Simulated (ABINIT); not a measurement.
# KIO3 (R3): G0W0 with ABINIT, start to end

How does a plane-wave GW calculation on KIO3 (R3) run from the first input to the gap?

Main program and level: ABINIT 10.8.3; PBEsol and many-body steps on it, plane waves.

## 1. Set-up

The structure is trigonal, space group R3 (No. 146). Conventional cell: a = 6.310 Å, b = 6.310 Å, c = 8.037 Å, α = 90.00°, β = 90.00°, γ = 120.00°. Nearest to K lie 12 O at 2.99 to 3.54 Å. I has 3 O at 1.84 Å nearest. Nearest to O lie 2 I at 1.84 to 2.72 Å and 4 K at 2.99 to 3.54 Å. Farther neighbours and most contacts between anions are not listed.

The cell and positions are those that the Materials Project relaxed with its own functionals (PBE, PBE+U or r2SCAN), kept fixed. Spin-orbit coupling is left out unless a step names it.

## 2. Ground state

This step: ABINIT 10.8.3; DFT, PBEsol, plane waves, norm-conserving pseudopotentials.

The ground-state density comes first.

run.abi reads:

```
acell 3*1.0 Angstrom
rprim 
  3.155098949409 1.821597227778 2.678999402088
  -3.155098949409 1.821597227778 2.678999402088
  0.000000000000 -3.643194455506 2.678999402123
ntypat 3
znucl 19 53 8
natom 5
typat 1 2 3 3 3
xred 
  0.505789000000 0.505789000000 0.505789000000
  0.004742000000 0.004742000000 0.004742000000
  0.599984000000 0.035378000000 0.057337000000
  0.035378000000 0.057337000000 0.599984000000
  0.057337000000 0.599984000000 0.035378000000
pp_dirpath "pseudos"
pseudos "K.upf, I.upf, O.upf"
ecut 36
ngkpt 4 4 4
nshiftk 1
shiftk 0 0 0
kptopt 1
chksymbreak 0
nband 23
occopt 1
tolvrs 1e-10
nstep 60
prtwf 0
optforces 0
optstress 0
indata_prefix "in"
outdata_prefix "out"
tmpdata_prefix "tmp"
```

On the command line:

```sh
> OMP_NUM_THREADS=1 mpirun -n 4 abinit run.abi > log
```

Numbers of over 12 decimals in the logs are rounded to 6 here.

The program printed:

```text
.Version 10.8.3 of ABINIT. v10.8.2 released Aug 2026.

 Symmetries : space group R3 (#146); Bravais hR (rhombohedral)
================================================================================
 Values of the parameters that define the memory need of the present run
     intxc =       0    ionmov =       0      iscf =       7    lmnmax =       6
     lnmax =       6     mgfft =      48  mpssoang =       3    mqgrid =    3001
     natom =       5  nloc_mem =       1    nspden =       1   nspinor =       1
    nsppol =       1      nsym =       3    n1xccc =    2501    ntypat =       3
    occopt =       1   xclevel =       2
-    mband =          23        mffmem =           1         mkmem =           4
       mpw =        6464          nfft =      110592          nkpt =          14
================================================================================
  Rough estimation (10% accuracy) of disk space for files :
================================================================================

--------------------------------------------------------------------------------
------------- Echo of variables that govern the present computation ------------
--------------------------------------------------------------------------------
 -outvars: echo values of preprocessed input variables --------
            acell      1.8897261259E+00  1.8897261259E+00  1.8897261259E+00 Bohr

      chksymbreak           0
             ecut      3.60000000E+01 Hartree
-          fftalg         312

              ixc     -116133
              kpt      0.00000000E+00  0.00000000E+00  0.00000000E+00
                       2.50000000E-01  0.00000000E+00  0.00000000E+00
                       5.00000000E-01  0.00000000E+00  0.00000000E+00
                       2.50000000E-01  2.50000000E-01  0.00000000E+00
                       5.00000000E-01  2.50000000E-01  0.00000000E+00
                      -2.50000000E-01  2.50000000E-01  0.00000000E+00
                       2.50000000E-01  5.00000000E-01  0.00000000E+00
                       5.00000000E-01  5.00000000E-01  0.00000000E+00
                       2.50000000E-01  2.50000000E-01  2.50000000E-01
                       5.00000000E-01  2.50000000E-01  2.50000000E-01
                      -2.50000000E-01  2.50000000E-01  2.50000000E-01
[...]
kptrlatt        4    0    0      0    4    0      0    0    4
          kptrlen      3.41825527E+01
P           mkmem           4
            natom           5
            nband          23
            ngfft          48      48      48
             nkpt          14
            nstep          60
             nsym           3
           ntypat           3
              occ      2.000000  2.000000  2.000000  2.000000  2.000000  2.000000
                       2.000000  2.000000  2.000000  2.000000  2.000000  2.000000
                       2.000000  2.000000  2.000000  2.000000  2.000000  0.000000
                       0.000000  0.000000  0.000000  0.000000  0.000000
        optforces           0
        optstress           0
            prtwf           0
            rprim      3.1550989494E+00  1.8215972278E+00  2.6789994021E+00
[...]
spgroup         146

           tolvrs      1.00000000E-10

             xred      5.0578900000E-01  5.0578900000E-01  5.0578900000E-01
[...]
znucl       19.00000   53.00000    8.00000

================================================================================

 chkinp: Checking input parameters for consistency.

================================================================================
== DATASET  1 ==================================================================
-   mpi_nproc: 4, omp_nthreads: 1 (-1 if OMP is not activated)

--- !DatasetInfo
iteration_state: {dtset: 1, }
dimensions: {natom: 5, nkpt: 14, mband: 23, nsppol: 1, nspinor: 1, nspden: 1, mpw: 6464, }
cutoff_energies: {ecut:  36.0, pawecutdg:  -1.0, }
electrons: {nelect:   3.40000000E+01, charge:   0.00000000E+00, occopt:   1.00000000E+00, tsmear:   1.00000000E-02, }

 Real(R)+Recip(G) space primitive vectors, cartesian coordinates (Bohr,Bohr^-1):
 R(1)=  5.9622729  3.4423199  5.0625752  G(1)=  0.0838606  0.0484170  0.0658426
 R(2)= -5.9622729  3.4423199  5.0625752  G(2)= -0.0838606  0.0484170  0.0658426
 R(3)=  0.0000000 -6.8846397  5.0625752  G(3)=  0.0000000 -0.0968339  0.0658426
 Unit cell volume ucvol=  6.2342729E+02 bohr^3
 Angles (23,13,12)=  8.84851769E+01  8.84851769E+01  8.84851769E+01 degrees

 getcut: wavevector=  0.0000  0.0000  0.0000  ngfft=  48  48  48
         ecut(hartree)=     36.000   => boxcut(ratio)=   2.08007

--- Pseudopotential description ------------------------------------------------
- K Generated using ONCVPSP code by D. R. Hamann
- 19.00000   9.00000  180301                  znucl, zion, pspdat
12 -116133 2 -1 2250                          pspcod,pspxc,lmax,lloc,mmax
     nproj     2     2     2
  pspatm : epsatm=    8.32504554
         --- l  ekb(1:nproj) -->
[...]
pspatm: atomic psp has been read  and splines computed

- I Generated using ONCVPSP code by D. R. Hamann
- 53.00000   7.00000  180301                  znucl, zion, pspdat
12 -116133 2 -1 1182                          pspcod,pspxc,lmax,lloc,mmax
     nproj     2     2     2
  pspatm : epsatm=   18.14238455
         --- l  ekb(1:nproj) -->
[...]
pspatm: atomic psp has been read  and splines computed

- O Generated using ONCVPSP code by D. R. Hamann
-  8.00000   6.00000  180301                  znucl, zion, pspdat
12 -116133 2 -1 936                           pspcod,pspxc,lmax,lloc,mmax
     nproj     2     2     1
  pspatm : epsatm=    6.22910120
         --- l  ekb(1:nproj) -->
[...]
2   -1.335834
 pspatm: atomic psp has been read  and splines computed

   1.53526095E+03                                ecore*ucvol(ha*bohr**3)
--------------------------------------------------------------------------------

_setup2: Arith. and geom. avg. npw (full set) are    6431.734    6431.718

================================================================================

--- !BeginCycle
iteration_state: {dtset: 1, }
solver: {iscf: 7, nstep: 60, nline: 4, wfoptalg: 0, }
tolerances: {tolvrs: 1.00E-10, }

     iter   Etot(hartree)      deltaE(h)  residm     vres2
 ETOT  1  -91.760865643986    -9.176E+01 1.068E-01 1.610E+03
 ETOT  2  -91.594489634455     1.664E-01 1.121E-02 1.933E+03
 ETOT  3  -92.307006322675    -7.125E-01 1.682E-02 4.042E+01
 ETOT  4  -92.320970714200    -1.396E-02 3.641E-03 4.847E-01
 ETOT  5  -92.321016891808    -4.618E-05 1.785E-03 3.309E-02
 ETOT  6  -92.321019015016    -2.123E-06 1.770E-03 8.950E-03
 ETOT  7  -92.321020173390    -1.158E-06 1.126E-03 5.053E-04
 ETOT  8  -92.321020234082    -6.069E-08 9.731E-04 2.190E-05
 ETOT  9  -92.321020235282    -1.199E-09 5.153E-04 1.141E-06
 ETOT 10  -92.321020235439    -1.574E-10 4.177E-04 8.158E-08
 ETOT 11  -92.321020235442    -2.899E-12 1.991E-04 4.204E-09
 ETOT 12  -92.321020235442    -3.837E-13 2.468E-04 2.747E-10
 ETOT 13  -92.321020235441     1.052E-12 1.331E-04 2.035E-11

 At SCF step   13       vres2   =  2.03E-11 < tolvrs=  1.00E-10 =>converged.

--- !ResultsGS
iteration_state: {dtset: 1, }
comment   : Summary of ground state results
lattice_vectors:
- [  5.9622729,   3.4423199,   5.0625752, ]
- [ -5.9622729,   3.4423199,   5.0625752, ]
- [  0.0000000,  -6.8846397,   5.0625752, ]
lattice_lengths: [   8.54564,    8.54564,    8.54564, ]
lattice_angles: [ 88.485,  88.485,  88.485, ] # degrees, (23, 13, 12)
lattice_volume:   6.2342729E+02
convergence: {deltae:  1.052E-12, res2:  2.035E-11, residm:  1.331E-04, diffor:  0.000E+00, }
etotal    :  -9.23210202E+01
entropy   :   0.00000000E+00
fermie    :   7.03256829E-02
cartesian_stress_tensor: null
pressure_GPa: null
xred      :
- [  5.0579E-01,   5.0579E-01,   5.0579E-01,  K]
- [  4.7420E-03,   4.7420E-03,   4.7420E-03,  I]
- [  5.9998E-01,   3.5378E-02,   5.7337E-02,  O]
- [  3.5378E-02,   5.7337E-02,   5.9998E-01,  O]
- [  5.7337E-02,   5.9998E-01,   3.5378E-02,  O]
cartesian_forces: null
force_length_stats: {min: null, max: null, mean: null, }

 Integrated electronic density in atomic spheres:
 ------------------------------------------------
 Atom  Sphere_radius  Integrated_density
[...]
================================================================================

 ----iterations are completed or convergence reached----

 Mean square residual over all n,k,spin=   98.849E-08; max=  13.309E-05
 reduced coordinates (array xred) for    5 atoms
       0.505789000000      0.505789000000      0.505789000000
       0.004742000000      0.004742000000      0.004742000000
       0.599984000000      0.035378000000      0.057337000000
       0.035378000000      0.057337000000      0.599984000000
       0.057337000000      0.599984000000      0.035378000000
 rms dE/dt=  0.0000E+00; max dE/dt=  0.0000E+00; dE/dt below (all hartree)
    1       0.000000000000      0.000000000000      0.000000000000
    2       0.000000000000      0.000000000000      0.000000000000
    3       0.000000000000      0.000000000000      0.000000000000
    4       0.000000000000      0.000000000000      0.000000000000
    5       0.000000000000      0.000000000000      0.000000000000

 cartesian coordinates (angstrom) at end:
    1      0.000000     2.529e-11     4.065025
    2     -0.000000     2.4e-13     0.038111
    3      1.781388     0.948484     1.855740
    4     -0.069283    -2.016969     1.855740
    5     -1.712105     1.068485     1.855740
 length scales=  1.889726125908  1.889726125908  1.889726125908 bohr
              =  1.000000000000  1.000000000000  1.000000000000 angstroms
 prteigrs : about to open file out_EIG
 Fermi (or HOMO) energy (hartree) =   0.07033   Average Vxc (hartree)=  -0.33484
 Eigenvalues (hartree) for nkpt=  14  k points:
 kpt#   1, nband= 23, wtk=  0.01563, kpt=  0.0000  0.0000  0.0000 (reduced coord)
  -0.95836   -0.66457   -0.55324   -0.55324   -0.35395   -0.35329   -0.35329   -0.28117
  -0.15651   -0.15651   -0.14885    0.01236    0.01236    0.02216    0.02252    0.02252
   0.03197    0.25146    0.30771    0.30771    0.32727    0.34716    0.34716
 prteigrs : prtvol=0 or 1, do not print more k-points.

--- !EnergyTerms
iteration_state     : {dtset: 1, }
comment             : Components of total free energy in Hartree
kinetic             :  4.61900577187511E+01
hartree             :  2.34748995036791E+01
xc                  : -2.26186048866772E+01
Ewald energy        : -6.29363404063826E+01
psp_core            :  2.46261427473818E+00
local_psp           : -7.75928578422372E+01
non_local_psp       : -1.30078859731260E+00
total_energy        : -9.23210202354412E+01
total_energy_eV     : -2.51218294024962E+03
band_energy         : -8.71729451903825E+00

== END DATASET(S) ==============================================================
================================================================================

 -outvars: echo values of variables after computation  --------
           etotal     -9.2321020235E+01
            nband          23
             nkpt          14
          spgroup         146
 [... the other variables as echoed above ...]

 Calculation completed.
```

Run time: 30 s. Hardware: 4 MPI ranks of Arm Neoverse V1, shared host; peak memory 0.36 GiB; 2 min of CPU time.

Numbers from this step:

* total energy: -2512.1829 eV
* gap: 2.457 eV
* k of the valence top: 0.5, 0.5, 0.5
* k of the conduction bottom: 0.5, 0.5, 0.5
* least direct gap: 2.457 eV

The gap is direct, at (0.500, 0.500, 0.500).

[end of part 1 of 3]

[Paths, hosts, dates, memory and timing lines, banners, echoed tables and standing remarks are left out of the program output.]

[Logs are printed without paths, hosts, clocks, repeated set-up lines and the standing remarks that a program may print on its own settings, such as how far it seeks lower states.]

[Runs of the session that timed out or met a known fault of the program may be left out.]

[Hosts, paths, dates, database ids (printed as entryN), source tags and the programs' standing remarks are cut or masked in the printed files.]

[G0W0 gaps are taken among the corrected bands and points alone; a level outside them can change the order at an edge.]

[Where the unnamed code stands beside ABINIT at settings called matched, ABINIT's density can come from a denser mesh and the files from another edition; pairs whose starting gaps differed by over 0.03 eV were left out, so agreement reads better than it is.]
